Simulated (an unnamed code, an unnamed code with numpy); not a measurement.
# CSO: band edges, effective masses and transport, part 4 of 4

Aim: where do the bands of CSO have their extrema, how heavy are electrons and holes, and what Seebeck coefficient follows?

unnamed code; DFT PBEsol, scalar-relativistic, plane waves, PAW; PAW set soft_1.

So far. Step 6 (Band mesh and path): The path shows an indirect gap of 4.85 eV (valence top at L, conduction bottom between Γ and F). The least direct gap is 5.00 eV. Step 9 (Effective masses): The refined gap is 4.841 eV, 26 meV under the value on the ground-state mesh, which misses an extremum.

**10. Transport from the interpolated bands**

The bands are interpolated by star functions and summed on a fine mesh. With rigid bands and one relaxation time τ, the Seebeck coefficient is free of τ and the conductivities scale with it.

This step: DFT PBEsol, scalar-relativistic, plane waves, PAW; PAW set soft_1 (unnamed code with numpy post-processing).

This step gave:

- hole density-of-states mass at 300 K: 12.3 m_e, all valleys
- electron density-of-states mass at 300 K: 7.36 m_e, all valleys; rough where light
- gap used: 4.841 eV

Rigid bands, constant relaxation time; rows that the mesh does not resolve are left out; y agrees with x. Transport, by row, the first 40 of 48 rows:

```
T (K)  doping (cm^-3, + holes)  mu - E_VBM (eV)  S x (uV/K)  S z (uV/K)  sigma/tau x (1/(Ω m s))  sigma/tau z (1/(Ω m s))  kappa_e/tau x (W/(m K s))  kappa_e/tau z (W/(m K s))  S² sigma/tau x (W/(m K² s))  S² sigma/tau z (W/(m K² s))  R_H, B along z (cm³/C)  Lorenz number (1e-8 V²/K²)  conductivity mass (m_e)  minority/majority carriers  mean S with tau ~ 1/DOS (uV/K)
  300                 -1.00e21            4.874      -153.6      -204.4                  4.95e18                  1.52e19                    3.21e13                    1.10e14                      1.17e11                      6.34e11                -0.00408                        2.32                     3.37                    1.40e-82                           -93.7
  300                 -3.00e20            4.833      -233.5      -283.3                  1.76e18                  4.68e18                    1.01e13                    3.52e13                      9.58e10                      3.76e11                 -0.0148                        2.26                     3.09                    2.30e-81                          -180.5
  300                 -1.00e20            4.801      -321.5      -369.7                  6.20e17                  1.58e18                    3.39e12                    1.18e13                      6.41e10                      2.16e11                 -0.0453                         2.2                     2.99                    2.40e-80                          -271.2
  300                 -3.00e19            4.769        -423      -470.4                  1.90e17                  4.78e17                    1.02e12                    3.55e12                      3.40e10                      1.06e11                  -0.152                        2.17                     2.96                    2.80e-79                          -373.5
  300                 -1.00e19             4.74        -517      -564.2                  6.37e16                  1.60e17                    3.39e11                    1.18e12                      1.70e10                      5.08e10                  -0.456                        2.16                     2.95                    2.50e-78                          -467.8
  300                 -3.00e18            4.709      -620.5      -667.7                  1.91e16                  4.79e16                    1.02e11                    3.55e11                       7.37e9                      2.14e10                   -1.52                        2.16                     2.94                    2.80e-77                          -571.4
  300                 -1.00e18             4.68      -715.1      -762.2                  6.38e15                  1.60e16                    3.39e10                    1.18e11                       3.26e9                       9.28e9                   -4.57                        2.16                     2.94                    2.60e-76                          -666.1
  300                 -1.00e17            4.621      -913.5      -960.6                  6.38e14                  1.60e15                     3.39e9                    1.18e10                       5.33e8                       1.47e9                   -45.7                        2.16                     2.94                    2.60e-74                          -864.5
  300                  1.00e17           0.2401       992.8        1030                  5.59e14                  3.40e14                     2.29e9                     1.85e9                       5.51e8                       3.61e8                    58.1                        1.47                      5.8                    2.60e-74                           949.8
  300                  1.00e18           0.1806       794.4       831.8                  5.59e15                  3.40e15                    2.29e10                    1.85e10                       3.53e9                       2.35e9                    5.81                        1.47                      5.8                    2.60e-76                           751.4
  300                  3.00e18           0.1522       699.7       737.2                  1.68e16                  1.02e16                    6.86e10                    5.56e10                       8.21e9                       5.55e9                    1.94                        1.47                      5.8                    2.80e-77                           656.7
  300                  1.00e19            0.121         596       633.5                  5.59e16                  3.40e16                    2.29e11                    1.86e11                      1.99e10                      1.37e10                   0.581                        1.47                      5.8                    2.50e-78                           553.1
  300                  3.00e19           0.0925       501.5       538.9                  1.68e17                  1.02e17                    6.86e11                    5.57e11                      4.21e10                      2.97e10                   0.194                        1.47                      5.8                    2.80e-79                           458.6
  300                  1.00e20           0.0608       398.2       435.6                  5.56e17                  3.41e17                    2.28e12                    1.86e12                      8.81e10                      6.47e10                  0.0581                        1.47                     5.82                    2.50e-80                           355.5
  300                  3.00e20           0.0308       304.7       342.1                  1.65e18                  1.03e18                    6.82e12                    5.60e12                      1.53e11                      1.20e11                  0.0194                        1.48                     5.87                    2.60e-81                           262.6
  300                  1.00e21          -0.0056       204.9       242.3                  5.27e18                  3.46e18                    2.23e13                    1.89e13                      2.21e11                      2.03e11                 0.00579                        1.51                     6.04                    1.90e-82                           164.6
  600                 -1.00e21            4.819      -253.8      -283.2                  3.74e18                  1.45e19                    3.70e13                    1.29e14                      2.41e11                      1.16e12                -0.00211                        1.53                     3.84                    1.10e-40                          -206.7
  600                 -3.00e20            4.751      -350.3      -383.8                  1.18e18                  4.39e18                    1.16e13                    3.99e13                      1.45e11                      6.47e11                -0.00888                        1.56                     3.75                    1.40e-39                          -299.7
  600                 -1.00e20            4.693      -442.7      -477.3                  4.02e17                  1.47e18                    3.93e12                    1.35e13                      7.87e10                      3.34e11                 -0.0282                        1.57                     3.72                    1.30e-38                          -391.2
  600                 -3.00e19             4.63      -545.6      -580.7                  1.21e17                  4.41e17                    1.19e12                    4.05e12                      3.61e10                      1.49e11                 -0.0959                        1.57                     3.71                    1.50e-37                          -493.9
  600                 -1.00e19            4.573        -640      -675.2                  4.05e16                  1.47e17                    3.96e11                    1.35e12                      1.66e10                      6.70e10                  -0.289                        1.57                     3.71                    1.30e-36                          -588.2
  600                 -3.00e18            4.511      -743.7      -778.9                  1.22e16                  4.41e16                    1.19e11                    4.06e11                       6.72e9                      2.67e10                  -0.966                        1.57                     3.71                    1.50e-35                          -691.9
  600                 -1.00e18            4.454      -838.3      -873.6                  4.05e15                  1.47e16                    3.96e10                    1.35e11                       2.85e9                      1.12e10                    -2.9                        1.57                     3.71                    1.30e-34                          -786.5
  600                 -1.00e17            4.335       -1037       -1072                  4.05e14                  1.47e15                     3.96e9                    1.35e10                       4.35e8                       1.69e9                     -29                        1.57                     3.71                    1.30e-32                          -984.9
  600                  1.00e17           0.5391        1062        1111                  3.77e14                  3.24e14                     2.28e9                     3.02e9                       4.25e8                       4.00e8                    60.7                        1.17                     7.84                    1.30e-32                            1038
  600                  1.00e18             0.42       863.5       912.3                  3.77e15                  3.24e15                    2.28e10                    3.02e10                       2.81e9                       2.70e9                    6.07                        1.17                     7.84                    1.30e-34                           839.2
  600                  3.00e18           0.3632       768.8       817.6                  1.13e16                  9.72e15                    6.85e10                    9.06e10                       6.68e9                       6.50e9                    2.02                        1.17                     7.85                    1.50e-35                           744.6
  600                  1.00e19           0.3009         665       713.9                  3.77e16                  3.24e16                    2.28e11                    3.02e11                      1.67e10                      1.65e10                   0.606                        1.17                     7.85                    1.30e-36                           640.8
  600                  3.00e19            0.244       570.4       619.3                  1.13e17                  9.72e16                    6.85e11                    9.06e11                      3.67e10                      3.73e10                   0.202                        1.17                     7.85                    1.50e-37                           546.2
  600                  1.00e20           0.1814       466.7       515.6                  3.75e17                  3.24e17                    2.28e12                    3.02e12                      8.17e10                      8.61e10                  0.0606                        1.18                     7.87                    1.30e-38                           442.8
  600                  3.00e20           0.1237       372.3       421.2                  1.12e18                  9.71e17                    6.82e12                    9.08e12                      1.55e11                      1.72e11                  0.0201                        1.18                     7.92                    1.40e-39                           348.9
  600                  1.00e21            0.058       269.5       318.5                  3.60e18                  3.22e18                    2.25e13                    3.04e13                      2.61e11                      3.27e11                 0.00597                         1.2                     8.11                    1.20e-40                           247.9
  900                 -1.00e21            4.748      -296.5      -313.5                  3.16e18                  1.34e19                    3.42e13                    1.37e14                      2.78e11                      1.31e12                -5.96e-5                        1.16                      4.3                    1.60e-26                            -271
  900                 -3.00e20             4.65      -398.1        -417                  9.72e17                  4.03e18                    1.05e13                    4.14e13                      1.54e11                      7.01e11                -0.00155                        1.16                     4.24                    1.90e-25                          -369.3
  900                 -1.00e20            4.564      -492.1      -511.5                  3.26e17                  1.35e18                    3.54e12                    1.38e13                      7.91e10                      3.53e11                -0.00586                        1.16                     4.23                    1.70e-24                          -462.4
  900                 -3.00e19             4.47      -595.6      -615.2                  9.82e16                  4.04e17                    1.06e12                    4.15e12                      3.48e10                      1.53e11                 -0.0209                        1.16                     4.22                    1.90e-23                          -565.6
  900                 -1.00e19            4.385      -690.2      -709.8                  3.28e16                  1.35e17                    3.55e11                    1.38e12                      1.56e10                      6.80e10                  -0.064                        1.16                     4.22                    1.70e-22                          -660.1
  900                 -3.00e18            4.291      -793.9      -813.6                  9.83e15                  4.05e16                    1.07e11                    4.15e11                       6.20e9                      2.68e10                  -0.215                        1.16                     4.22                    1.90e-21                          -763.8
  900                 -1.00e18            4.206      -888.6      -908.3                  3.28e15                  1.35e16                    3.55e10                    1.38e11                       2.59e9                      1.11e10                  -0.646                        1.16                     4.22                    1.70e-20                          -858.4
  900                 -1.00e17            4.027       -1087       -1107                  3.28e14                  1.35e15                     3.55e9                    1.38e10                       3.87e8                       1.65e9                   -6.46                        1.16                     4.22                    1.70e-18                           -1057
```

Mean of the diagonal. Seebeck coefficient against p-type doping:

```
p-type doping (cm^-3)  300 K (μV/K)  600 K (μV/K)  900 K (μV/K)
               1.0e17          1005          1078          1111
               1.0e18           807           880           913
               3.0e18           712           785           818
               1.0e19           608           681           714
               3.0e19           514           587           620
               1.0e20           411           483           516
               3.0e20           317           389           422
               1.0e21           217           286           318
```

The density of states has structure finer than the step of the table below, so its rows give means over 0.25 eV, whole bins alone (the curve runs from -1.5 to 6.34 eV). Peaks (eV: height): -0.220: 11.6, -0.140: 12.8, 4.980: 7.61.

The density of states by energy, zero at the valence-band maximum; means over each step:

energy (eV), density of states (states/eV/cell) and a bar:
```
    -0.75        0.0 
    -0.50        3.3 ###########
    -0.25        9.5 ##############################
     0.00        3.1 ##########
     0.25        0.0 
     0.50        0.0 
     0.75        0.0 
     1.00        0.0 
     1.25        0.0 
     1.50        0.0 
     1.75        0.0 
     2.00        0.0 
     2.25        0.0 
     2.50        0.0 
     2.75        0.0 
     3.00        0.0 
     3.25        0.0 
     3.50        0.0 
     3.75        0.0 
     4.00        0.0 
     4.25        0.0 
     4.50        0.0 
     4.75        0.2 #
     5.00        6.1 ###################
     5.25        5.5 #################
     5.50        3.6 ###########
     5.75        0.7 ##
     6.00        0.1
```

Settings: bands on 12×12×12 points, 1133 star functions (5 a point), sums on 63×63×63; no shift of the gap.

The thermal density-of-states mass of electrons, 7.4 mₑ, agrees with 6.6 mₑ from the curvature and the valley count.

**11. Summary of results**

```
gap                                                      : 4.841 eV, indirect
valence-band maximum                                     : L
conduction-band minimum                                  : k = (0.09, 0.09, -0.13)
electron masses (mₑ)                                     : 1.07, 1.9, 3.99
electron valleys                                         : 6
hole masses (mₑ)                                         : 2.84, 5.15, 12.9
hole valleys                                             : 3
Seebeck coefficient at 300 K, n-type 1e19 cm⁻³ (x, y, z) : -517, -517, -564 µV/K
Seebeck coefficient at 300 K, p-type 1e19 cm⁻³ (x, y, z) : 596, 596, 634 µV/K
```

**Reading.** CSO has an indirect gap of 4.84 eV at this level, from L to k = (0.09, 0.09, -0.13), with conductivity masses of 1.8 mₑ (from the curvature) for electrons and 4.8 mₑ for holes. The thermal electron mass at 300 K is 2.9 mₑ, far from the curvature value, so the band is not a simple parabola over kT or further valleys take part. The conduction valley is strongly anisotropic: its heaviest mass is 3.7 times its lightest. A second conduction valley lies only 0.081 eV higher and fills at high doping or temperature. At 1e20 cm⁻³ and 300 K the power factor over τ is larger for electrons, by a factor of 1.4; equal relaxation times are assumed, which favours heavy bands. Between 1e17 and 1e18 cm⁻³ the Seebeck coefficient of holes falls by 198 µV/K, the (k/e) ln 10 = 198 µV/K a decade of a non-degenerate gas. At 300 K and 1e18 cm⁻³ the holes give a Lorenz number of 1.47e-8 V²/K², against 1.86e-8 for one parabolic band: bands that are flat along one direction or narrow against kT pull it down (1.49e-8 in two dimensions). At 300 K and 1e18 cm⁻³ the electrons give a Lorenz number of 2.16e-8 V²/K², against 1.86e-8 for one parabolic band: non-parabolic or further bands raise it, and so does an edge that the interpolation resolves poorly, so the value is rough. Holes this heavy tend to trap themselves as small polarons, for which band transport fails. Semilocal functionals usually give gaps that are too small, and light masses that are too light along with them. The PAW files were made for PBE, whichever functional acts on the valence electrons. Heavy hole masses rest on level differences of a few meV, which the changing plane-wave count disturbs at this cutoff; they can be off by a quarter.

Measured cost of this study's runs, whether or not they are used above (unnamed code, PBEsol, CSO, 3 atoms, k-mesh 6×6×6, cutoff 420 eV), all on 4 threads of Arm Neoverse V2, shared host:

| run | dense mesh | runs | wall time |
| --- | --- | --- | --- |
| SCF | – | 1 | 1.5 s |
| cell relaxation | – | 3 | 4 to 9.3 s each |
| SCF, dense-mesh levels and bands, from a saved state | 12×12×12 | 1 | 5.3 s |
| SCF and states at listed k-points, from a saved state | – | 3 | 1.5 to 4.3 s each |

Each time is that of one step. Some steps read the files of earlier runs, which need not all be listed here.

[Launcher and loader lines and one remark on files are left out of these logs.]

[Logs are printed without paths, hosts, clocks, repeated set-up lines and the standing remarks that a program may print on its own settings, such as how far it seeks lower states.]

[Hosts, paths, dates, database ids (printed as entryN), source tags and the programs' standing remarks are cut or masked in the printed files.]
